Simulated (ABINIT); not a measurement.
An input for ABINIT 10.8.3 (NaCoO2 (R-3m)):

```
acell 3*1.0 Angstrom
rprim 
  1.440684582185 0.831779631315 5.146655142004
  -1.440684582185 0.831779631315 5.146655142004
  0.000000000000 -1.663559262711 5.146655141991
ntypat 3
znucl 11 27 8
natom 4
typat 1 2 3 3
xred 
  0.000000000000 0.000000000000 0.000000000000
  0.500000000000 0.500000000000 0.500000000000
  0.230592940000 0.230592940000 0.230592940000
  0.769407060000 0.769407060000 0.769407060000
pp_dirpath "pseudos"
pseudos "Na.upf, Co.upf, O.upf"
ecut 42
ngkpt 6 6 6
nshiftk 1
shiftk 0 0 0
kptopt 1
chksymbreak 0
istwfk *1
occopt 1
irdwfk 1
optdriver 3
nband 43
ecuteps 4.2
inclvkb 2
awtr 1
symchi 1
indata_prefix "in"
outdata_prefix "out"
tmpdata_prefix "tmp"
```

```sh
OMP_NUM_THREADS=1 mpirun -n 4 abinit run.abi > log
```

Q: Estimate wall time and host memory on 4 MPI ranks of AMD EPYC 9R45, shared host.

It took 3.8 min; on shared hardware allow 1.9 min to 7.5 min. Peak host memory was 3.8 GiB.

[Paths, hosts, dates, memory and timing lines, banners, echoed tables and standing remarks are left out of the program output.]

[Logs are printed without paths, hosts, clocks, repeated set-up lines and the standing remarks that a program may print on its own settings, such as how far it seeks lower states.]

[Runs of the session that timed out or met a known fault of the program may be left out.]

[Hosts, paths, dates, database ids (printed as entryN), source tags and the programs' standing remarks are cut or masked in the printed files.]

[G0W0 gaps are taken among the corrected bands and points alone; a level outside them can change the order at an edge.]

[Where the unnamed code stands beside ABINIT at settings called matched, ABINIT's density can come from a denser mesh and the files from another edition; pairs whose starting gaps differed by over 0.03 eV were left out, so agreement reads better than it is.]
